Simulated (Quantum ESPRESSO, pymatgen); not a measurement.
## Which functional reproduces the cell of MnO?

The experiment: a structure determination of MnO (doi:10.2183/pjab.55.43, 1979; from the Crystallography Open Database) gives coordinates of symmetry Fm-3m and, in the standard setting, a = 4.4460 Å; the temperature isn't stated. Of 5 other database entries left by a screen for date, conditions and known doubts (one for each paper, copies merged, outliers from papers on other subjects dropped), 5 agree within 0.3 % on the edges; their volumes differ by -0.3 to 0.0 %. The database also has entries of this formula in P6_3mc, which weren't examined. The runs start from another database entry of the same phase, not among these (a = 4.4510 Å). The calculations give a static lattice, without the thermal and zero-point expansion that the measured cell holds, so a cell somewhat smaller than measured can be the better one. Measured, MnO is antiferromagnetic below 118 K (arxiv:cond-mat/0308188), and the spin runs start from parallel moments. How near does each level of theory come, and at what cost?

Method: plane-wave DFT, scalar-relativistic, without spin-orbit coupling; levels PBE, PBEsol, LDA, vdW-DF-cx, rVV10 and rev-vdW-DF2, program as each step says, in Quantum ESPRESSO 7.5.

### Step 1. The structure

The structure is cubic, space group Fm-3m (No. 225). Conventional cell: a = 4.451 Å, b = 4.451 Å, c = 4.451 Å, α = 90.00°, β = 90.00°, γ = 90.00°. Nearest to Mn lie 6 O at 2.23 Å. Nearest to O lie 6 Mn at 2.23 Å. Farther neighbours and most contacts between anions are not listed.

### Step 2. PBE, the base run (Quantum ESPRESSO, GBRV 1.5 ultrasoft)

The work starts with PBE at the base settings of this series. The cutoff is 544 eV.

The input, pw.in:

```
&control
  calculation = 'vc-relax'
  pseudo_dir = './'
  outdir = './tmp'
  disk_io = 'none'
  tstress = .true.
  tprnfor = .true.
  forc_conv_thr = 3.89e-04
  etot_conv_thr = 1.0e-4
  nstep = 60
/
&system
  ibrav = 0
  nat = 2
  ntyp = 2
  ecutwfc = 40
  ecutrho = 240
  occupations = 'smearing'
  smearing = 'fd'
  degauss = 0.00367
  nspin = 2
  starting_magnetization(1) = 0.60
/
&electrons
  conv_thr = 1.0e-08
  mixing_beta = 0.4
  electron_maxstep = 120
/
&ions
/
&cell
  press_conv_thr = 0.15
/
ATOMIC_SPECIES
  Mn 54.938 mn_pbe_v1.5.uspp.F.UPF
  O 15.999 o_pbe_v1.2.uspp.F.UPF
CELL_PARAMETERS angstrom
  0.00000000 2.22550000 2.22550000
  2.22550000 0.00000000 2.22550000
  2.22550000 2.22550000 0.00000000
ATOMIC_POSITIONS crystal
  Mn 0.00000000 0.00000000 0.00000000
  O 0.50000000 0.50000000 0.50000000
K_POINTS automatic
  10 10 10 0 0 0
```

Command:

```bash
> OMP_NUM_THREADS=1 mpirun -n 4 pw.x -nk 4 -in pw.in > pw.x.log
```

The log of the run:

```text
Program PWSCF v.7.5 starts

     This program is part of the open-source Quantum ESPRESSO suite
     for quantum simulation of materials; please cite
         "P. Giannozzi et al., J. Phys.:Condens. Matter 21 395502 (2009);
         "P. Giannozzi et al., J. Phys.:Condens. Matter 29 465901 (2017);
         "P. Giannozzi et al., J. Chem. Phys. 152 154105 (2020);
          URL
     in publications or presentations arising from this work. More details at

     Parallel version (MPI & OpenMP), running on       4 processor cores
     Number of MPI processes:                 4
     Threads/MPI process:                     1

     MPI processes distributed on     1 nodes
     23754 MiB available memory on the printing compute node when the environment starts

     Current dimensions of program PWSCF are:
     Max number of different atomic species (ntypx) = 10
     Max number of k-points (npk) =  40000
     Max angular momentum in pseudopotentials (lmaxx) =  4
     Message from routine setup:
     using ibrav=0 with symmetry is DISCOURAGED, use correct ibrav instead

     K-points division:     npool     =       4
     Subspace diagonalization in iterative solution of the eigenvalue problem:
     a serial algorithm will be used

     G-vector sticks info
     --------------------
     sticks:   dense  smooth     PW     G-vecs:    dense   smooth      PW
     Sum         583     379    121                 9377     5029     941

     Using Slab Decomposition

     bravais-lattice index     =            0
     lattice parameter (alat)  =       5.9476  a.u.
     unit-cell volume          =     148.7680 (a.u.)^3
     number of atoms/cell      =            2
     number of atomic types    =            2
     number of electrons       =        21.00
     number of Kohn-Sham states=           15
     kinetic-energy cutoff     =      40.0000  Ry
     charge density cutoff     =     240.0000  Ry
     scf convergence threshold =      1.0E-08
     mixing beta               =       0.4000
     number of iterations used =            8  plain     mixing
     energy convergence thresh.=      1.0E-04
     force convergence thresh. =      3.9E-04
     press convergence thresh. =      1.5E-01
     Exchange-correlation= SLA  PW   PBE  PBE
                           (   1   4   3   4   0   0   0)
     nstep                     =           60

     celldm(1)=   5.947596  celldm(2)=   0.000000  celldm(3)=   0.000000
     celldm(4)=   0.000000  celldm(5)=   0.000000  celldm(6)=   0.000000

     crystal axes: (cart. coord. in units of alat)
               a(1) = (   0.000000   0.707107   0.707107 )
               a(2) = (   0.707107   0.000000   0.707107 )
               a(3) = (   0.707107   0.707107   0.000000 )

     reciprocal axes: (cart. coord. in units 2 pi/alat)
               b(1) = ( -0.707107  0.707107  0.707107 )
               b(2) = (  0.707107 -0.707107  0.707107 )
               b(3) = (  0.707107  0.707107 -0.707107 )

     PseudoPot. # 1 for Mn read from file:
     ./mn_pbe_v1.5.uspp.F.UPF
     Pseudo is Ultrasoft + core correction, Zval = 15.0
     Generated by new atomic code, or converted to UPF format
     Using radial grid of  859 points,  6 beta functions with:
                l(1) =   0
                l(2) =   0
                l(3) =   1
                l(4) =   1
                l(5) =   2
                l(6) =   2
     Q(r) pseudized with  8 coefficients,  rinner =    0.950   0.950   0.950
                                                       0.950   0.950

     PseudoPot. # 2 for O  read from file:
     ./o_pbe_v1.2.uspp.F.UPF
     Pseudo is Ultrasoft + core correction, Zval =  6.0
     Generated by new atomic code, or converted to UPF format
     Using radial grid of  737 points,  5 beta functions with:
                l(1) =   0
                l(2) =   0
                l(3) =   1
                l(4) =   1
[...]
Q(r) pseudized with  8 coefficients,  rinner =    0.900   0.900   0.900
                                                       0.900   0.900

     atomic species   valence    mass     pseudopotential
     Mn               15.00    54.93800     Mn( 1.00)
     O                 6.00    15.99900     O ( 1.00)

     Starting magnetic structure
     atomic species   magnetization
     Mn              0.600
     O               0.000

     48 Sym. Ops., with inversion, found

   Cartesian axes

     site n.     atom                  positions (alat units)
         1        Mn     tau(   1) = (   0.0000000   0.0000000   0.0000000  )
         2        O      tau(   2) = (   0.7071068   0.7071068   0.7071068  )

     number of k points=    47  Fermi-Dirac smearing, width (Ry)=  0.0037
     [... k-point list left out ...]

     Dense  grid:     9377 G-vectors     FFT dimensions: (  30,  30,  30)

     Smooth grid:     5029 G-vectors     FFT dimensions: (  24,  24,  24)

     Estimated max dynamical RAM per process >      26.16 MB

     Estimated total dynamical RAM >      90.92 MB

     Check: negative core charge=   -0.000036
     Generating pointlists ...
     new r_m :   0.2917 (alat units)  1.7348 (a.u.) for type    1
     new r_m :   0.2917 (alat units)  1.7348 (a.u.) for type    2

[...]
Generated by new atomic code, or converted to UPF format
     Using radial grid of  859 points,  6 beta functions with:
[...]
Q(r) pseudized with  8 coefficients,  rinner =    0.950   0.950   0.950
                                                       0.950   0.950

     PseudoPot. # 2 for O  read from file:
     ./o_pbe_v1.2.uspp.F.UPF
     Pseudo is Ultrasoft + core correction, Zval =  6.0
     Generated by new atomic code, or converted to UPF format
     Using radial grid of  737 points,  5 beta functions with:
                l(1) =   0
                l(2) =   0
                l(3) =   1
                l(4) =   1
                l(5) =   2
     Q(r) pseudized with  8 coefficients,  rinner =    0.900   0.900   0.900
                                                       0.900   0.900

     atomic species   valence    mass     pseudopotential
     Mn               15.00    54.93800     Mn( 1.00)
     O                 6.00    15.99900     O ( 1.00)

     Starting magnetic structure
     atomic species   magnetization
     Mn              0.323
     O               0.040

     48 Sym. Ops., with inversion, found

   Cartesian axes

     site n.     atom                  positions (alat units)
         1        Mn     tau(   1) = (   0.0000000   0.0000000   0.0000000  )
         2        O      tau(   2) = (   0.7071068   0.7071068   0.7071068  )

     number of k points=    47  Fermi-Dirac smearing, width (Ry)=  0.0037
     [... k-point list left out ...]

     Dense  grid:     9377 G-vectors     FFT dimensions: (  30,  30,  30)

     Smooth grid:     5029 G-vectors     FFT dimensions: (  24,  24,  24)

     Estimated max dynamical RAM per process >      26.31 MB

     Estimated total dynamical RAM >      91.49 MB

     Check: negative core charge=   -0.000036
     Generating pointlists ...

     Initial potential from superposition of free atoms

     starting charge      20.4999, renormalised to      21.0000
     Starting wfcs are   17 randomized atomic wfcs

[...]
per-process dynamical memory:    28.4 Mb

     Self-consistent Calculation

[...]
total energy              =    -243.54119018 Ry
[...]
iteration #  6     ecut=    40.00 Ry     beta= 0.40
     Davidson diagonalization with overlap
     ethr =  2.39E-06,  avg # of iterations =  2.3

[...]
total cpu time spent up to now is        6.5 secs

     total energy              =    -243.54128790 Ry
     estimated scf accuracy    <       0.00001191 Ry

     total magnetization       =     4.80 Bohr mag/cell
     absolute magnetization    =     4.80 Bohr mag/cell

     iteration #  7     ecut=    40.00 Ry     beta= 0.40
     Davidson diagonalization with overlap
     ethr =  5.67E-08,  avg # of iterations =  2.1

[...]
total cpu time spent up to now is        6.8 secs

     total energy              =    -243.54129340 Ry
     estimated scf accuracy    <       0.00000185 Ry

     total magnetization       =     4.80 Bohr mag/cell
     absolute magnetization    =     4.80 Bohr mag/cell

     iteration #  8     ecut=    40.00 Ry     beta= 0.40
     Davidson diagonalization with overlap
     ethr =  8.82E-09,  avg # of iterations =  2.4

     negative rho (up, down):  0.000E+00 6.033E-04

     total cpu time spent up to now is        7.1 secs

     total energy              =    -243.54129476 Ry
     estimated scf accuracy    <       0.00000041 Ry

     total magnetization       =     4.80 Bohr mag/cell
     absolute magnetization    =     4.80 Bohr mag/cell

     iteration #  9     ecut=    40.00 Ry     beta= 0.40
     Davidson diagonalization with overlap
     ethr =  1.96E-09,  avg # of iterations =  2.1

     negative rho (up, down):  0.000E+00 6.031E-04

     total cpu time spent up to now is        7.4 secs

     total energy              =    -243.54129488 Ry
     estimated scf accuracy    <       0.00000008 Ry

     total magnetization       =     4.80 Bohr mag/cell
     absolute magnetization    =     4.80 Bohr mag/cell

     iteration # 10     ecut=    40.00 Ry     beta= 0.40
     Davidson diagonalization with overlap
     ethr =  3.58E-10,  avg # of iterations =  2.0

     negative rho (up, down):  0.000E+00 6.031E-04

     Magnetic moment per site  (integrated on atomic sphere of radius R)
     atom   1 (R=0.292)  charge= 12.6046  magn=  4.0757
     atom   2 (R=0.292)  charge=  5.9419  magn=  0.2373

     total cpu time spent up to now is        7.7 secs

     End of self-consistent calculation
     [... eigenvalues left out ...]
     the Fermi energy is    13.2698 ev

!    total energy              =    -243.54129491 Ry
     estimated scf accuracy    <          6.5E-09 Ry
     smearing contrib. (-TS)   =      -0.00049045 Ry
     internal energy E=F+TS    =    -243.54080446 Ry

     The total energy is F=E-TS. E is the sum of the following terms:
     one-electron contribution =    -109.73853404 Ry
     hartree contribution      =      65.90975504 Ry
     xc contribution           =     -34.12260586 Ry
     ewald contribution        =    -165.58941960 Ry

     total magnetization       =     4.80 Bohr mag/cell
     absolute magnetization    =     4.80 Bohr mag/cell

     convergence has been achieved in  10 iterations

     negative rho (up, down):  0.000E+00 6.031E-04

     Forces acting on atoms (cartesian axes, Ry/au):

     atom    1 type  1   force =    -0.00000000    0.00000000    0.00000000
     atom    2 type  2   force =    -0.00000000    0.00000000   -0.00000000

     Total force =     0.000000     Total SCF correction =     0.000000

     Computing stress (Cartesian axis) and pressure

     negative rho (up, down):  0.000E+00 6.031E-04
          total   stress  (Ry/bohr**3)                   (kbar)     P=        1.28
   0.00000873  -0.00000000  -0.00000000            1.28       -0.00       -0.00
  -0.00000000   0.00000873  -0.00000000           -0.00        1.28       -0.00
  -0.00000000  -0.00000000   0.00000873           -0.00       -0.00        1.28

     Message from routine punch:
     Nothing written, as per user request (disk_io='none')

     [... timings left out ...]
=------------------------------------------------------------------------------=
   JOB DONE.
=------------------------------------------------------------------------------=
```

Elapsed: 8.5 s, on 4 MPI ranks of Arm Neoverse V2, shared host; peak memory 0.25 GiB; 34 s of CPU time.

Little changed from the start: no atom moved by 0.005 Å and no cell edge by 0.1 %.

Quantum ESPRESSO ends a cell relaxation with one calculation on a basis chosen anew, whose energy isn't comparable with those of the walk. The program keeps the symmetry of the start, so no distortion to lower symmetry was tested.

Conventional cell: a = 4.4510 Å (+0.11 %); volume 11.023 Å³ an atom; total moment 4.80 μB a primitive cell.

PBE: volume error +0.3 %. Part of it may come from the ferromagnetic order that the start imposes.

### Step 3. PBEsol

PBEsol weakens the gradient correction of PBE to suit densely packed solids, so it should fall between LDA and PBE.

Edit pw.in of step 2 so:

```diff
@@ -34,4 +34,4 @@
 ATOMIC_SPECIES
-  Mn 54.938 mn_pbe_v1.5.uspp.F.UPF
-  O 15.999 o_pbe_v1.2.uspp.F.UPF
+  Mn 54.938 mn_pbesol_v1.5.uspp.F.UPF
+  O 15.999 o_pbesol_v1.2.uspp.F.UPF
 CELL_PARAMETERS angstrom
```

The log of the run:

```text
[banner, memory and clock lines left out]
Program PWSCF v.7.5 starts

          URL

     Message from routine setup:
     using ibrav=0 with symmetry is DISCOURAGED, use correct ibrav instead

     G-vector sticks info

     bravais-lattice index     =            0
     lattice parameter (alat)  =       5.9476  a.u.
     unit-cell volume          =     148.7680 (a.u.)^3
     number of atoms/cell      =            2
[...]
Computing stress (Cartesian axis) and pressure

     negative rho (up, down):  0.000E+00 3.977E-04
          total   stress  (Ry/bohr**3)                   (kbar)     P=        0.92
[...]
0.00000000   0.00000628   0.00000000            0.00        0.92        0.00
   0.00000000   0.00000000   0.00000628            0.00        0.00        0.92

     Message from routine punch:
     Nothing written, as per user request (disk_io='none')

     [... timings left out ...]
[key lines of the parts left out:]
!    total energy              =    -243.33404505 Ry
total magnetization       =     4.51 Bohr mag/cell
the Fermi energy is    14.6187 ev
convergence has been achieved in  12 iterations
```

Wall time 20 s (4 MPI ranks); peak memory 0.25 GiB; 78 s of CPU time.

Conventional cell: a = 4.3385 Å (-2.42 %); volume 10.208 Å³ an atom; total moment 4.51 μB a primitive cell.

PBEsol: volume error -7.1 %, against +0.3 % for PBE; the edges move by 2.53 % at most.

### Step 4. LDA

LDA binds too strongly as a rule, so it should give a small cell.

Edit pw.in of step 3 so:

```diff
@@ -34,4 +34,4 @@
 ATOMIC_SPECIES
-  Mn 54.938 mn_pbesol_v1.5.uspp.F.UPF
-  O 15.999 o_pbesol_v1.2.uspp.F.UPF
+  Mn 54.938 mn_lda_v1.5.uspp.F.UPF
+  O 15.999 o_lda_v1.2.uspp.F.UPF
 CELL_PARAMETERS angstrom
```

The log of the run:

```text
[banner, memory and clock lines left out]
Program PWSCF v.7.5 starts

          URL

     Message from routine setup:
     using ibrav=0 with symmetry is DISCOURAGED, use correct ibrav instead

     G-vector sticks info

     bravais-lattice index     =            0
     lattice parameter (alat)  =       5.9476  a.u.
     unit-cell volume          =     148.7680 (a.u.)^3
     number of atoms/cell      =            2
[...]
Computing stress (Cartesian axis) and pressure

     negative rho (up, down):  0.000E+00 1.959E-04
          total   stress  (Ry/bohr**3)                   (kbar)     P=        2.76
[...]
0.00000000   0.00001876   0.00000000            0.00        2.76        0.00
   0.00000000   0.00000000   0.00001876            0.00        0.00        2.76

     Message from routine punch:
     Nothing written, as per user request (disk_io='none')

     [... timings left out ...]
[key lines of the parts left out:]
!    total energy              =    -243.48748069 Ry
total magnetization       =     4.13 Bohr mag/cell
the Fermi energy is    15.8041 ev
convergence has been achieved in  12 iterations
```

It took 21 s on 4 MPI ranks; peak memory 0.25 GiB; 85 s of CPU time.

Conventional cell: a = 4.2298 Å (-4.86 %); volume 9.459 Å³ an atom; total moment 4.13 μB a primitive cell.

LDA: volume error -13.9 %, against +0.3 % for PBE; the edges move by 4.97 % at most. The moment changes too, from 4.80 to 4.13 μB, and moment and volume are coupled.

### Step 5. vdW-DF-cx

vdW-DF-cx is a nonlocal functional that holds dispersion in the density itself; it runs on the PBE potentials.

Edit pw.in of step 4 so:

```diff
@@ -20,2 +20,3 @@
   degauss = 0.00367
+  input_dft = 'vdw-df-cx'
   nspin = 2
@@ -34,4 +35,4 @@
 ATOMIC_SPECIES
-  Mn 54.938 mn_lda_v1.5.uspp.F.UPF
-  O 15.999 o_lda_v1.2.uspp.F.UPF
+  Mn 54.938 mn_pbe_v1.5.uspp.F.UPF
+  O 15.999 o_pbe_v1.2.uspp.F.UPF
 CELL_PARAMETERS angstrom
```

The log of the run:

```text
[banner, memory and clock lines left out]
Program PWSCF v.7.5 starts

          URL

     IMPORTANT: XC functional enforced from input :
     Exchange-correlation= VDW-DF-CX
                           (   1   4  27   0   1   0   0)
     Any further DFT definition will be discarded
     Please, verify this is what you really want

     Message from routine setup:
[...]
Message from routine punch:
     Nothing written, as per user request (disk_io='none')

     [... timings left out ...]
Note: The following floating-point exceptions are signalling: IEEE_UNDERFLOW_FLAG
Note: The following floating-point exceptions are signalling: IEEE_UNDERFLOW_FLAG
Note: The following floating-point exceptions are signalling: IEEE_UNDERFLOW_FLAG
Note: The following floating-point exceptions are signalling: IEEE_UNDERFLOW_FLAG
[key lines of the parts left out:]
!    total energy              =    -243.41550730 Ry
total magnetization       =     4.61 Bohr mag/cell
the Fermi energy is    14.2094 ev
convergence has been achieved in  13 iterations
```

Wall time 41 s (4 MPI ranks); peak memory 0.32 GiB.

Conventional cell: a = 4.3717 Å (-1.67 %); volume 10.444 Å³ an atom; total moment 4.61 μB a primitive cell.

vdW-DF-cx: volume error -4.9 %, against +0.3 % for PBE; the edges move by 1.78 % at most.

[end of part 1 of 2]

[Logs are printed without paths, hosts, clocks, repeated set-up lines and the standing remarks that a program may print on its own settings, such as how far it seeks lower states.]

[Hosts, paths, dates, database ids (printed as entryN), source tags and the programs' standing remarks are cut or masked in the printed files.]

[Quantum ESPRESSO's closing line is left out.]
